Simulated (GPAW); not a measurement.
Two runs on PbSe (Clausthalite).

Symmetry: Fm-3m, No. 225, cubic system. The conventional cell has a = 6.121 Å, b = 6.121 Å, c = 6.121 Å, α = 90.00°, β = 90.00°, γ = 90.00°. Pb has 6 Se at 3.06 Å nearest. Se has 6 Pb at 3.06 Å nearest. Farther neighbours and most contacts between anions are not listed.

```xyz
2
Lattice="0.0000 3.0607 3.0607 3.0606 0.0000 3.0606 3.0606 3.0607 0.0000" Properties=species:S:1:pos:R:3 pbc="T T T"
Pb    0.0000    0.0000    0.0000
Se    3.0606    3.0606    3.0606
```

The cell and positions come from the Crystallography Open Database and are kept as given unless a step says otherwise. Spin-orbit coupling is left out unless a run names it.

The first (GPAW, G0W0 on PBE, PAW, 4×4×4 mesh, 239 bands, screening to 150 eV, Godby-Needs plasmon pole) moved the gap on the mesh from 0.24 eV to 0.34 eV.

Q: What gap does the second give (GPAW, G0W0 with rALDA vertex on PBE, PAW, 4×4×4 mesh, 111 bands, screening to 90 eV, Godby-Needs plasmon pole)?

0.34 eV, that is −0.004 eV from the first. 

These stock PAW sets were not made for GW; the filled d or f shell of Se lies in the frozen core, which bears on start and correction.

In the G0W0 with rALDA vertex run levels were corrected at 2 k points alone, so a gap called «on the mesh» is the least over those, and an edge elsewhere would be missed.

Wall times in the study that this comes from, which may hold more runs than are used here (GPAW, PBE, PbSe, 2 atoms, k-mesh 4×4×4, cutoff 450 eV), all on 4 MPI ranks of Arm Neoverse V2, shared host:

| run | bands | screening cutoff | frequencies | wall time |
| --- | --- | --- | --- | --- |
| states at fixed density | 249 | – | – | 7.3 s |
| GW | 239 | 150 eV | plasmon pole | 6.9 min |
| GW | 111 | 90 eV | plasmon pole | 71 s |

Each time is that of one step. Some steps read the files of earlier runs, which need not all be listed here.

[Paths, hosts, dates, memory and timing lines, banners, echoed tables and standing remarks are left out of the program output.]

[Logs are printed without paths, hosts, clocks, repeated set-up lines and the standing remarks that a program may print on its own settings, such as how far it seeks lower states.]

[Runs of the session that timed out or met a known fault of the program may be left out.]

[Hosts, paths, dates, database ids (printed as entryN), source tags and the programs' standing remarks are cut or masked in the printed files.]
